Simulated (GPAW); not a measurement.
An input for GPAW 26.7.0 (GaN (P6_3mc)):

```python
import json
import numpy as np
from gpaw.mpi import world
from gpaw import GPAW

calc = GPAW('gs.gpw').fixed_density(kpts={'size': (9, 9, 6), 'gamma': True},
    nbands=59,
    convergence={'bands': 51},
    txt='nscf.txt')
calc.write('full.gpw', mode='all')
res = {}
kpts = calc.get_ibz_k_points()
res['kpts'] = kpts
res['eigenvalues'] = [calc.get_eigenvalues(kpt=k) for k in range(len(kpts))]
res['n_electrons'] = calc.get_number_of_electrons()

if world.rank == 0:
    with open('result.json', 'w') as f:
        json.dump(res, f, default=lambda x: x.tolist())
```

The database entry behind the starting cell differs from later determinations by our own check (about 0.3 % short, ideal inner coordinate), so it need not match the best structure at ambient conditions.

```sh
mpirun -n 8 gpaw python run.py
```

The stored states that it reads are on a 9×9×6 mesh. It takes space group P6_3mc (No. 186, hexagonal). Conventional cell: a = 3.180 Å, b = 3.180 Å, c = 5.166 Å, α = 90.00°, β = 90.00°, γ = 120.00°. Nearest to Ga lie 4 N at 1.94 to 1.95 Å. Nearest to N lie 4 Ga at 1.94 to 1.95 Å. Farther neighbours and most contacts between anions are not listed.

Question: Estimate wall time and host memory on 8 MPI ranks of Intel Xeon Platinum 8488C (Sapphire Rapids), shared host.

It took 21 s; on shared hardware allow 10 s to 41 s. Peak host memory was 1.4 GiB.

[Paths, hosts, dates, memory and timing lines, banners, echoed tables and standing remarks are left out of the program output.]

[Logs are printed without paths, hosts, clocks, repeated set-up lines and the standing remarks that a program may print on its own settings, such as how far it seeks lower states.]

[Runs of the session that timed out or met a known fault of the program may be left out.]

[Hosts, paths, dates, database ids (printed as entryN), source tags and the programs' standing remarks are cut or masked in the printed files.]
